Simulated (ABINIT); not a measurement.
Two runs on AlN (F-43m).

```xyz
2
Lattice="0.0000 2.1840 2.1840 2.1840 0.0000 2.1840 2.1840 2.1840 0.0000" Properties=species:S:1:pos:R:3 pbc="T T T"
Al    0.0000    0.0000    0.0000
N     3.2760    3.2760    3.2760
```

The cell and positions are those that the Materials Project relaxed with its own functionals (PBE, PBE+U or r2SCAN), kept fixed. This is not the form that AlN usually takes at ambient conditions.

The first (ABINIT, G0W0 on PBE, norm-conserving files, 6×6×6 mesh, 99 bands, screening to 217.7 eV, Godby-Needs plasmon pole) moved the gap on the mesh from 3.32 eV to 4.52 eV.

**Question.** What gap does the second give (ABINIT, QSGW on PBE, norm-conserving files, 6×6×6 mesh, 99 bands, screening to 217.7 eV, Godby-Needs plasmon pole, carried to self-consistency)?

5.52 eV, that is +1.00 eV from the first. Updating levels and orbitals weakens the screening, and without vertex terms the gap overshoots.

In the updated screening the q = 0 part is built from Kohn-Sham bands under a rigid shift, the other q from the quasiparticle levels.

Wall times in the study that this comes from, which may hold more runs than are used here (ABINIT, PBE, AlN, 2 atoms, cutoff 36 Ha), all on 4 MPI ranks of Intel Xeon Platinum 8375C at 2.90GHz (Ice Lake), shared host:

| run | k-mesh | bands | screening cutoff | frequencies | runs | wall time |
| --- | --- | --- | --- | --- | --- | --- |
| SCF | 8×8×8 | – | – | – | 1 | 4.5 s |
| states at fixed density | 6×6×6 | 107 | – | – | 1 | 9.4 s |
| screening | 6×6×6 | 99 | 8 Ha | plasmon pole | 1 | 40 s |
| G0W0 self-energy | 6×6×6 | 99 | 8 Ha | plasmon pole | 1 | 9.8 s |
| QSGW self-energy, one cycle | 6×6×6 | 99 | 8 Ha | plasmon pole | 9 | 9.8 to 13 min each |
| screening, one cycle | 6×6×6 | 99 | 8 Ha | plasmon pole | 16 | 3 to 40 s each |

Each time is that of one step. Some steps read the files of earlier runs, which need not all be listed here.

[Paths, hosts, dates, memory and timing lines, banners, echoed tables and standing remarks are left out of the program output.]

[Logs are printed without paths, hosts, clocks, repeated set-up lines and the standing remarks that a program may print on its own settings, such as how far it seeks lower states.]

[Runs of the session that timed out or met a known fault of the program may be left out.]

[Hosts, paths, dates, database ids (printed as entryN), source tags and the programs' standing remarks are cut or masked in the printed files.]

[G0W0 gaps are taken among the corrected bands and points alone; a level outside them can change the order at an edge.]

[Where the unnamed code stands beside ABINIT at settings called matched, ABINIT's density can come from a denser mesh and the files from another edition; pairs whose starting gaps differed by over 0.03 eV were left out, so agreement reads better than it is.]
